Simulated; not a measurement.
**Structural relaxation of I-4 (COD entry) Al2CdS4, size series (112 atoms)**

Aim: bring I-4 (COD entry) Al2CdS4, size series (112 atoms) to a nearby minimum of the energy and see what moves.

Calculated with an electronic-structure code; Kohn-Sham DFT, PBE, PAW (set soft_2), plane waves.

### Step 1. Set-up

The cell holds 112 atoms: 32 Al, 16 Cd and 64 S. Cell: a = 11.128 Å, b = 11.128 Å, c = 20.640 Å, α = 90.0°, β = 90.0°, γ = 90.0°. It derives from Al2CdS4 (I-4, COD entry), repeated 2×2×2. I-4 (COD entry) Al2CdS4 (cell 5.564, 5.564, 10.32, 90, 90, 90), 2 x 2 x 2 conventional cells; every coordinate displaced by a Gaussian of 0.08 Å.

What the set-up can't give: The Brillouin zone is sampled at Γ only, in a cell whose shortest periodic width is 11 Å.

### Step 2. Single point at the start

The forces at the start show how far the geometry lies from a minimum of this functional.

Input file input.yaml:

```yaml
crystal:
  lattice:
    - [11.128, 0.0, 0.0]
    - [0.0, 11.128, 0.0]
    - [0.0, 0.0, 20.64]
  atoms:
    - { symbol: Al, position: [0.00761, 0.25193, 0.1261] }
    - { symbol: Al, position: [0.24717, 0.99757, 0.37622] }
    - { symbol: Al, position: [0.01222, 0.00187, 0.99458] }
    - { symbol: Al, position: [0.24541, 0.24954, 0.24399] }
    - { symbol: Cd, position: [0.2492, 0.25611, 0.99879] }
    - { symbol: Cd, position: [0.99832, 0.99383, 0.25264] }
    - { symbol: S, position: [0.13999, 0.11753, 0.06518] }
    - { symbol: S, position: [0.38062, 0.38684, 0.05924] }
    - { symbol: S, position: [0.12336, 0.387, 0.43542] }
    - { symbol: S, position: [0.36543, 0.12688, 0.43403] }
    - { symbol: S, position: [0.36116, 0.36889, 0.3091] }
    - { symbol: S, position: [0.11665, 0.13245, 0.30517] }
    - { symbol: S, position: [0.37323, 0.1298, 0.18515] }
    - { symbol: S, position: [0.1304, 0.37355, 0.17767] }
    - { symbol: Al, position: [0.99817, 0.25574, 0.62531] }
    - { symbol: Al, position: [0.24261, 0.98746, 0.88007] }
    - { symbol: Al, position: [0.00519, 0.00063, 0.50764] }
    - { symbol: Al, position: [0.25757, 0.266, 0.75008] }
    - { symbol: Cd, position: [0.25418, 0.24919, 0.50582] }
    - { symbol: Cd, position: [0.99843, 0.99635, 0.74982] }
    - { symbol: S, position: [0.13143, 0.11549, 0.56248] }
    - { symbol: S, position: [0.36916, 0.37919, 0.5713] }
    - { symbol: S, position: [0.12607, 0.37157, 0.92929] }
    - { symbol: S, position: [0.37072, 0.12484, 0.93512] }
    - { symbol: S, position: [0.37637, 0.3793, 0.82221] }
    - { symbol: S, position: [0.11905, 0.12501, 0.81966] }
    - { symbol: S, position: [0.36959, 0.12584, 0.68518] }
    - { symbol: S, position: [0.1311, 0.37021, 0.67993] }
    - { symbol: Al, position: [0.99777, 0.74839, 0.12629] }
    - { symbol: Al, position: [0.27072, 0.48138, 0.37829] }
    - { symbol: Al, position: [0.00048, 0.50661, 0.00065] }
    - { symbol: Al, position: [0.26489, 0.74612, 0.24304] }
    - { symbol: Cd, position: [0.25763, 0.7473, 0.00141] }
    - { symbol: Cd, position: [0.99152, 0.50068, 0.24341] }
    - { symbol: S, position: [0.1337, 0.6271, 0.06759] }
    - { symbol: S, position: [0.37313, 0.88354, 0.06556] }
    - { symbol: S, position: [0.12212, 0.86333, 0.43775] }
    - { symbol: S, position: [0.37711, 0.6225, 0.43739] }
    - { symbol: S, position: [0.37033, 0.87165, 0.3141] }
    - { symbol: S, position: [0.12081, 0.63686, 0.31306] }
    - { symbol: S, position: [0.35913, 0.62447, 0.18928] }
    - { symbol: S, position: [0.1357, 0.87819, 0.17712] }
    - { symbol: Al, position: [0.0032, 0.74252, 0.62099] }
    - { symbol: Al, position: [0.25219, 0.49984, 0.87248] }
    - { symbol: Al, position: [0.99494, 0.50373, 0.50055] }
    - { symbol: Al, position: [0.25601, 0.75406, 0.74746] }
    - { symbol: Cd, position: [0.24591, 0.75671, 0.50138] }
    - { symbol: Cd, position: [0.99359, 0.49901, 0.75442] }
    - { symbol: S, position: [0.11097, 0.6163, 0.56557] }
    - { symbol: S, position: [0.3746, 0.8815, 0.56889] }
    - { symbol: S, position: [0.11098, 0.88011, 0.93394] }
    - { symbol: S, position: [0.38121, 0.62352, 0.93552] }
    - { symbol: S, position: [0.38235, 0.85505, 0.81063] }
    - { symbol: S, position: [0.12338, 0.63919, 0.81075] }
    - { symbol: S, position: [0.36624, 0.62215, 0.67874] }
    - { symbol: S, position: [0.12715, 0.87359, 0.6856] }
    - { symbol: Al, position: [0.50902, 0.24944, 0.12432] }
    - { symbol: Al, position: [0.74479, 0.99788, 0.37835] }
    - { symbol: Al, position: [0.49112, 0.00195, 0.00159] }
    - { symbol: Al, position: [0.75381, 0.2591, 0.24358] }
    - { symbol: Cd, position: [0.75161, 0.25241, 0.00218] }
    - { symbol: Cd, position: [0.49425, 0.99039, 0.24556] }
    - { symbol: S, position: [0.61764, 0.11992, 0.06652] }
    - { symbol: S, position: [0.87282, 0.38528, 0.06277] }
    - { symbol: S, position: [0.6038, 0.36183, 0.43487] }
    - { symbol: S, position: [0.87939, 0.12243, 0.43418] }
    - { symbol: S, position: [0.87438, 0.36981, 0.31568] }
    - { symbol: S, position: [0.61831, 0.12925, 0.31954] }
    - { symbol: S, position: [0.85242, 0.13026, 0.19035] }
    - { symbol: S, position: [0.62087, 0.37646, 0.18438] }
    - { symbol: Al, position: [0.50177, 0.23762, 0.63031] }
    - { symbol: Al, position: [0.74703, 0.00762, 0.88055] }
    - { symbol: Al, position: [0.49866, 0.00759, 0.50026] }
    - { symbol: Al, position: [0.75018, 0.23811, 0.75191] }
    - { symbol: Cd, position: [0.74641, 0.2582, 0.50308] }
    - { symbol: Cd, position: [0.49387, 0.997, 0.75118] }
    - { symbol: S, position: [0.62818, 0.12366, 0.56806] }
    - { symbol: S, position: [0.87444, 0.38419, 0.56339] }
    [... 28 atom lines left out ...]
    - { symbol: S, position: [0.63486, 0.87655, 0.94197] }
    - { symbol: S, position: [0.87646, 0.61635, 0.93347] }
    - { symbol: S, position: [0.87108, 0.87113, 0.81869] }
    - { symbol: S, position: [0.63156, 0.63244, 0.80873] }
    - { symbol: S, position: [0.86355, 0.63557, 0.68095] }
    - { symbol: S, position: [0.62703, 0.8746, 0.6856] }
kpoints:
  mp_grid: { grid: [1, 1, 1] }
hamiltonian:
  xc: pbe
scf:
  occupations: { method: fermi_dirac, width: 0.05 }
output:
  forces: true
  stress: true
  populations: true
  dos:
    method: { smearing: { sigma: 0.15 } }
    de: 0.1
    projected: { site_lists: { Al: [Al], Cd: [Cd], S: [S] } }
  eigenvalues: true
```

On the command line:

```console
dft run input.yaml --threads 4 --pin off --max-ram 8192MiB --backend cpu --events-out ev --progress --plain --runs-dir out
```

Numbers of over 12 decimals in the logs are rounded to 6 here.

Log:

```text
Engine: dft, aarch64-unknown-linux-gnu
Pseudopotentials: kind: paw
Pseudopotential: Al, paw, valence charge 3, recommended cutoff 420 eV (normal), Al.paw
Pseudopotential: Cd, paw, valence charge 20, recommended cutoff 420 eV (normal), Cd.paw
Pseudopotential: S, paw, valence charge 6, recommended cutoff 420 eV (normal), S.paw
[... 5 lines on functional and potentials left out ...]
Crystal: 112 atoms, lattice volume = 2555.900 Å³
Basis set: ecut = 420 eV, 49985 PW (Γ), exchange–correlation on 150×150×288 points (8 copies of the dense FFT grid, shifted against one another)
Bands: 512, of which v1, the nominal top of the filled ones, is band 400 counted from 1 (399 counted from 0)
Symmetry: 1 space group operations
Space group: P1 (ITA 1), of the structure as read, at distance tolerance 1.4e-4 Å
k-points: 1
[... 7 lines on functional and potentials left out ...]
Initial density: superposition of atomic densities (neutral atoms: chi_scale 0, normalization atom), corrected by the library's trained network
Initial wavefunctions: pseudopotential atomic-orbital guess
Functional: x = pbe(κ = 0.804, μ = 0.219515), c = pbe(β = 0.066725)
SCF iter   1: F=—  HF=-207095.850880 eV  |F-HF|=—  |Δ(HF+E_count)|=         —  Δρ=8.49e-4  dr2=2.46e-2  ethr=1.77e-3  ⟨swp⟩=6.0  Hψ=2025  notcnv=0  defer=46
preconditioner: auto → Resta (q_TF=auto, 2.248 Å⁻¹)  ε∞=4.5  [insulator: Δε(μ)=2.101 eV  Ē_g=10.226 eV  σ=0.050 eV  W_gap=1.00  n_scr=490 (ndim 8)  ℏωp=19.0 eV  f_vac=0.004  D(μ)=0.00/eV (n_scr^D=0)  ε∞_Penn≈4.5]
SCF iter   2: F=—  HF=-207095.886622 eV  |F-HF|=—  |Δ(HF+E_count)|=   3.57e-2  Δρ=4.75e-4  dr2=6.98e-3  ethr=3.08e-6  ⟨swp⟩=2.0  Hψ=925  notcnv=0  defer=71
SCF iter   3: F=—  HF=-207095.890390 eV  |F-HF|=—  |Δ(HF+E_count)|=   3.77e-3  Δρ=1.80e-4  dr2=9.58e-4  ethr=8.72e-7  ⟨swp⟩=2.0  Hψ=668  notcnv=0  defer=71
SCF iter   4: F=—  HF=-207095.890862 eV  |F-HF|=—  |Δ(HF+E_count)|=   4.72e-4  Δρ=6.22e-5  dr2=1.23e-4  ethr=1.20e-7  ⟨swp⟩=2.0  Hψ=668  notcnv=0  defer=71
SCF iter   5: F=—  HF=-207095.890963 eV  |F-HF|=—  |Δ(HF+E_count)|=   1.01e-4  Δρ=2.71e-5  dr2=1.66e-5  ethr=1.54e-8  ⟨swp⟩=2.0  Hψ=667  notcnv=0  defer=71
SCF iter   6: F=—  HF=-207095.889700 eV  |F-HF|=—  |Δ(HF+E_count)|=   1.26e-3  Δρ=7.20e-6  dr2=1.37e-6  ethr=2.07e-9  ⟨swp⟩=2.0  Hψ=802  notcnv=0  defer=71
SCF iter   7: F=—  HF=-207095.889702 eV  |F-HF|=—  |Δ(HF+E_count)|=   1.31e-6  Δρ=1.99e-6  dr2=1.54e-7  ethr=1.71e-10  ⟨swp⟩=2.0  Hψ=771  notcnv=0  defer=71
SCF iter   8: F=-207095.889702 eV  HF=-207095.889702 eV  |F-HF|=1.16e-10  |Δ(HF+E_count)|=   9.41e-8  Δρ=8.58e-7  dr2=2.44e-8  ethr=1.25e-11  ⟨swp⟩=14.0  Hψ=2744  notcnv=0
SCF 1 converged in 8 iterations: F = -207095.889702 eV  dr2 = 2.44e-8
  greatest PAW one-centre occupation: 1.000 electrons in one spin orbital (limit 2), on the Cd atom at site 102 (counted from 0), in its partial waves of l = 0
SCF converged after 8 iterations
Free energy (F): -207095.889702 eV
Harris-Foulkes:  -207095.889702 eV  (|F-HF|=1.16e-10)
Internal energy: -207095.889702 eV  (E = F + TS)
E sigma→0 (E₀):  -207095.889702 eV
Fermi energy:    6.007126 eV
--- Per-component energies (eV) ---
  E_band       = -9102.130001
  E_kinetic    = 15658.629182
  E_local      = -86834.192468  (includes V_loc(G=0)·N_el)
  E_nonlocal   = 2667.060600
  E_hartree    = 39269.093099
  E_xc         = -10319.633313
  E_vxc        = -10075.045070  (∫ρ·V_xc dr)
  E_paw        = -118696.440103  (= ΣΔE_a)
  E_vpaw       = -9056.771642  (= ΣTr[D̂ρ^β])
  E_aug_tail   = 0.000257  (compensation charges beyond the density's cutoff)
  E_ewald      = -48840.406956
  E_smearing   = -0.000000  (= −TS)
  E_closure    = 0.000000  (closes the sum)
  Σ components = -207095.889702   (vs F -207095.889702, Δ=0.00e0)
--- Forces (eV/Å), atoms counted from 1 ---
  atom   1  Al    -1.15962175    -0.87555724    -0.60143956
  atom   2  Al    -0.66995001    -0.22057463    -0.44374650
  atom   3  Al    -1.44598409     0.81920408     1.78040009
  atom   4  Al    -0.28882572    -0.40396905     0.01711828
  atom   5  Cd     0.07914588     0.31488597     0.39520856
  atom   6  Cd    -0.07312260    -0.55175675    -1.44665370
  atom   7  S     -2.39636224    -0.51695680     0.62539324
  atom   8  S      1.40117304    -0.03408075     1.43553038
  atom   9  S     -0.30221669     0.27883145     0.04139271
  atom  10  S      1.46214897    -1.66933415    -0.74785501
  atom  11  S      0.31983078    -0.93228792    -0.05721832
  atom  12  S      2.44747830     1.01537107     1.83498377
  atom  13  S     -0.46536712     1.58678484    -1.09036479
  atom  14  S      0.69085850    -0.49031708     0.01325990
[...]
atom 111  S      0.04772937     0.57504442     0.12673544
  atom 112  S      0.56105166    -1.18768344    -0.75640692
  max |Σ_I F_I| component: 2.32e-5 eV/Å
--- Stress (GPa, compression-positive) ---
        0.613329       0.389475      -0.565640
        0.389482       0.801296       0.525640
       -0.565632       0.525642       1.636826
  P = ⅓ Tr σ = 1.0172 GPa (10.172 kbar)
--- Band table (eV) ---
  k-point 0: bands = ["-97.0065", "-96.9921", "-96.8585", "-96.8454", [... 496 levels ...], "10.7918", "10.8481", "10.8650", "10.8880", "10.8912", "10.9399", "10.9583", "10.9744", "11.0094", "11.0503", "11.0625", "11.0794"]
--- Löwdin populations: 112 sites ---
  site symbol       q [e]
     0     Al      2.4645
     1     Al      2.4269
     2     Al      2.3988
[...]
111      S      6.5040
  spilling = 0.008731 (of n_electrons = 800.000000)
```

Elapsed: 57 s, on 4 threads of Arm Neoverse V1, shared host; peak memory 3.5 GiB.

Numbers from this run:

```
free energy                                      : -207095.8897 eV
free energy per atom                             : -1849.0704 eV/atom
SCF cycles                                       : 8
pressure                                         : 1.017 GPa
r.m.s. force component                           : 1.159 eV/Å
longest force                                    : 4.9 eV/Å
Fermi energy                                     : 6.007 eV
gap (highest filled to lowest empty level) : 2.077 eV
spilling of the projection                       : 0.008731
```

The r.m.s. force component of 1.2 eV/Å and the pressure of 1.0 GPa set the starting point.

Length of the force by element:

| element | coordination | atoms | mean length of the force (eV/Å) | spread | least | most |
| --- | --- | --- | --- | --- | --- | --- |
| Al | all | 32 | 1.57 | 0.843 | 0.497 | 4.90 |
| Cd | all | 16 | 1.29 | 0.659 | 0.380 | 2.30 |
| S | all | 64 | 2.03 | 0.893 | 0.413 | 4.51 |

### Step 3. Relaxation

With the cell held, the atoms are moved downhill towards a nearby minimum.

input.yaml, the sections that differ from step 2:

```yaml
output:
  forces: true
relax:
  f_tol: 0.03
  max_steps: 77
# crystal, kpoints, hamiltonian, scf: as in step 2
```

Log:

```text
[...]
Crystal: 112 atoms, lattice volume = 2555.900 Å³
Basis set: ecut = 420 eV, 49985 PW (Γ), exchange–correlation on 150×150×288 points (8 copies of the dense FFT grid, shifted against one another)
Bands: 512, of which v1, the nominal top of the filled ones, is band 400 counted from 1 (399 counted from 0)
Symmetry: 1 space group operations
[...]
k-points: 1
[...]
SCF iter   1: F=—  HF=-207095.850880 eV  |F-HF|=—  |Δ(HF+E_count)|=         —  Δρ=8.49e-4  dr2=2.46e-2  ethr=1.77e-3  ⟨swp⟩=6.0  Hψ=2025  notcnv=0  defer=46
[...]
SCF iter   6: F=-207095.889701 eV  HF=-207095.889700 eV  |F-HF|=9.55e-7  |Δ(HF+E_count)|=   4.96e-6  Δρ=7.00e-6  dr2=1.32e-6  ethr=2.08e-9  ⟨swp⟩=2.0  Hψ=1323  notcnv=0
SCF 1 converged in 6 iterations: F = -207095.889701 eV  dr2 = 1.32e-6
[...]
relax step   1: F+E_penalty+E_count = -207095.88970128 eV  Δ(F+E_penalty+E_count) = +0.000e0 eV  max|allowed force component| = 3.511e0 eV/Å  Δτ_max = 0.0000 Å  (6 SCF iters, dr2 threshold 2.25e-5 eV, accepted)
[...]
relax step   2: F+E_penalty+E_count = -207109.24395024 eV  Δ(F+E_penalty+E_count) = -1.335e1 eV  max|allowed force component| = 1.333e0 eV/Å  Δτ_max = 0.1948 Å  (6 SCF iters, dr2 threshold 1.00e-4 eV, accepted)
[...]
relax step   3: F+E_penalty+E_count = -207112.41681416 eV  Δ(F+E_penalty+E_count) = -3.173e0 eV  max|allowed force component| = 1.038e-1 eV/Å  Δτ_max = 0.1955 Å  (6 SCF iters, dr2 threshold 1.00e-4 eV, accepted)
[...]
relax step   4: F+E_penalty+E_count = -207112.44607422 eV  Δ(F+E_penalty+E_count) = -2.926e-2 eV  max|allowed force component| = 7.966e-3 eV/Å  Δτ_max = 0.0352 Å  (7 SCF iters, accepted)
SCF converged after 7 iterations
Free energy (F): -207112.446074 eV
[...]
Internal energy: -207112.446074 eV  (E = F + TS)
E sigma→0 (E₀):  -207112.446074 eV
Fermi energy:    5.719394 eV
[...]
--- Forces (eV/Å), atoms counted from 1 ---
  atom   1  Al    -0.00044742    -0.00137948     0.00394786
  atom   2  Al    -0.00030281     0.00063454    -0.00110267
  atom   3  Al    -0.00566112     0.00108348     0.00420752
  atom   4  Al     0.00175687     0.00361779     0.00253243
  atom   5  Cd     0.00253754    -0.00110370     0.00007837
  atom   6  Cd    -0.00134776     0.00027904     0.00058824
  atom   7  S      0.00197869    -0.00278459     0.00071423
  atom   8  S     -0.00082912     0.00037443    -0.00175774
  atom   9  S     -0.00202853    -0.00089092     0.00553794
  atom  10  S      0.00386489     0.00218196     0.00267341
  atom  11  S      0.00072790    -0.00092076    -0.00199928
  atom  12  S     -0.00198865     0.00081250    -0.00127074
  atom  13  S     -0.00045133     0.00001770    -0.00144369
  atom  14  S     -0.00119884     0.00011079    -0.00158268
[...]
atom 111  S     -0.00154549    -0.00492756     0.00505677
  atom 112  S      0.00130047    -0.00069155     0.00414441
  max |Σ_I F_I| component: 2.66e-5 eV/Å
--- Relaxed structure (4 steps of the walk, 4 accepted, 0 SCFs on fresh bases) ---
  F+E_penalty+E_count = -207112.44607422 eV   max|allowed force component| = 7.966e-3 eV/Å
  atoms:
    - { symbol: Al, position: [-0.00114027, 0.250473, 0.124868] }
    - { symbol: Al, position: [0.248691, 1.000281, 0.374998] }
    - { symbol: Al, position: [-0.0010157, 0.000294994, 0.999848] }
    - { symbol: Al, position: [0.248844, 0.250247, 0.249969] }
[...]
- { symbol: S, position: [0.632021, 0.861923, 0.682590] }
```

It took 1.9 min on 4 threads; peak memory 3.4 GiB.

The steps of the relaxation:

| step | energy less that of the first step (eV) | largest force component (eV/Å) |
| --- | --- | --- |
| 1 | 0.0000 | 3.5109 |
| 2 | -13.3542 | 1.3328 |
| 3 | -16.5271 | 0.1038 |
| 4 | -16.5564 | 0.0080 |

The atoms that moved most (Å):

| atom | dx | dy | dz | length |
| --- | --- | --- | --- | --- |
| S12 | 0.228 | 0.010 | 0.251 | 0.340 |
| S7 | -0.329 | -0.001 | 0.042 | 0.332 |
| S65 | 0.135 | 0.298 | -0.045 | 0.330 |
| Al30 | -0.243 | 0.210 | -0.069 | 0.329 |
| S107 | -0.214 | 0.136 | -0.192 | 0.318 |
| S37 | -0.072 | 0.282 | -0.105 | 0.309 |
| S53 | -0.242 | 0.134 | 0.139 | 0.309 |
| S98 | 0.012 | -0.212 | -0.190 | 0.284 |

The relaxation changed the energy by -148 meV/atom, and atoms moved by 0.17 Å r.m.s., 0.34 Å at most.

### Step 4. Structure statistics after relaxation

Bonds before and after, by the cutoffs listed below:

| pair | bonds before | bonds after | mean before (Å) | mean after (Å) | spread before (Å) | spread after (Å) |
| --- | --- | --- | --- | --- | --- | --- |
| S-Al | 127 | 128 | 2.352 | 2.271 | 0.109 | 0.002 |
| S-Cd | 64 | 64 | 2.425 | 2.549 | 0.089 | 0.000 |

Density 3.06 g/cm³, 22.82 Å³ an atom.

Pair distribution functions g(r), in bins of 0.2 Å:

| r (Å) | total | S-S | S-Al | S-Cd | Al-Al | Al-Cd | Cd-Cd |
| --- | --- | --- | --- | --- | --- | --- | --- |
| 2.20 | 4.01 | 0.00 | 12.30 | 0.00 | 0.00 | 0.00 | 0.00 |
| 2.40 | 0.00 | 0.00 | 0.00 | 0.00 | 0.00 | 0.00 | 0.00 |
| 2.60 | 1.63 | 0.00 | 0.00 | 9.95 | 0.00 | 0.00 | 0.00 |
| 2.80 | 0.00 | 0.00 | 0.00 | 0.00 | 0.00 | 0.00 | 0.00 |
| 3.00 | 0.00 | 0.00 | 0.00 | 0.00 | 0.00 | 0.00 | 0.00 |
| 3.20 | 0.00 | 0.00 | 0.00 | 0.00 | 0.00 | 0.00 | 0.00 |
| 3.40 | 0.00 | 0.00 | 0.00 | 0.00 | 0.00 | 0.00 | 0.00 |
| 3.60 | 1.20 | 3.67 | 0.00 | 0.00 | 0.00 | 0.00 | 0.00 |
| 3.80 | 3.28 | 5.58 | 0.00 | 0.00 | 8.90 | 8.90 | 0.00 |
| 4.00 | 1.00 | 0.98 | 0.00 | 0.00 | 0.00 | 8.25 | 0.00 |
| 4.20 | 1.49 | 2.74 | 0.00 | 3.65 | 0.00 | 0.00 | 0.00 |
| 4.40 | 1.60 | 0.00 | 4.91 | 0.00 | 0.00 | 0.00 | 0.00 |
| 4.60 | 1.48 | 0.00 | 1.46 | 6.15 | 0.00 | 0.00 | 0.00 |
| 4.80 | 0.93 | 0.00 | 2.85 | 0.00 | 0.00 | 0.00 | 0.00 |
| 5.00 | 0.00 | 0.00 | 0.00 | 0.00 | 0.00 | 0.00 | 0.00 |
| 5.20 | 0.58 | 1.19 | 0.00 | 0.00 | 0.00 | 2.38 | 0.00 |
| 5.40 | 0.00 | 0.00 | 0.00 | 0.00 | 0.00 | 0.00 | 0.00 |
| 5.60 | 1.17 | 2.04 | 0.00 | 0.00 | 4.09 | 0.00 | 8.20 |
| 5.80 | 1.79 | 0.00 | 2.86 | 5.25 | 0.00 | 0.00 | 0.00 |
| 6.00 | 0.62 | 0.00 | 1.74 | 0.31 | 0.00 | 0.00 | 0.00 |
| 6.20 | 0.27 | 0.00 | 0.82 | 0.00 | 0.00 | 0.00 | 0.00 |
| 6.40 | 2.23 | 4.56 | 0.00 | 0.00 | 6.05 | 0.00 | 12.15 |
| 6.60 | 0.47 | 0.71 | 0.71 | 0.00 | 0.00 | 0.00 | 0.00 |
| 6.80 | 2.47 | 2.71 | 1.34 | 1.39 | 5.60 | 5.60 | 0.00 |
| 7.00 | 0.83 | 0.66 | 1.91 | 0.00 | 0.00 | 0.00 | 0.00 |
| 7.20 | 0.60 | 0.00 | 1.23 | 1.25 | 0.00 | 0.00 | 0.00 |
| 7.40 | 0.76 | 1.15 | 0.00 | 2.35 | 0.00 | 0.00 | 0.00 |
| 7.60 | 0.54 | 0.00 | 0.55 | 0.00 | 0.00 | 4.43 | 0.00 |

Bonds by pair of elements; cutoffs follow the first minimum of g(r), held within bounds set by covalent radii, and pairs that aren't listed don't count as bonded:

| pair A-B | cutoff (Å) | bonds | mean length (Å) | spread (Å) | shortest (Å) | B about A | A about B |
| --- | --- | --- | --- | --- | --- | --- | --- |
| S-Al | 2.68 | 128 | 2.27 | 0.002 | 2.27 | 2 | 4 |
| S-Cd | 2.93 | 64 | 2.55 | 0 | 2.55 | 1 | 4 |

How many atoms have how many bonded neighbours:

| element | mean | 3 | 4 |
| --- | --- | --- | --- |
| Al | 4 | 0 | 32 |
| Cd | 4 | 0 | 16 |
| S | 3 | 64 | 0 |

Bond angles (no mean is given where the spread exceeds 20°):

| angle | count | mean (°) | spread (°) |
| --- | --- | --- | --- |
| S-Al-S | 192 | 110 | 4.4 |
| Al-S-Cd | 128 | 106 | 2.7 |
| S-Cd-S | 96 | 110 | 3.1 |
| Al-S-Al | 64 | 113 | 0 |

Rings of the network by King's shortest-path rule, up to 12 atoms, one path for each pair of neighbours; H, halogens, alkali and alkaline-earth atoms are left out, and the last column divides by all other atoms, bonded or not:

| ring size (atoms) | rings | per network atom |
| --- | --- | --- |
| 6 | 64 | 0.571 |
| 8 | 32 | 0.286 |

Counting bonds as in the table, all Al atoms have 4, all Cd atoms have 4 and all S atoms have 3 bonded neighbours. The S-Al-S angle averages 110° with a spread of 4°. Rings of 6 atoms are the most common (67 % of those counted); sizes run from 6 to 8.

[end of part 1 of 2]

[Logs are printed without paths, hosts, clocks, repeated set-up lines and the standing remarks that a program may print on its own settings, such as how far it seeks lower states.]

[Hosts, paths, dates, database ids (printed as entryN), source tags and the programs' standing remarks are cut or masked in the printed files.]
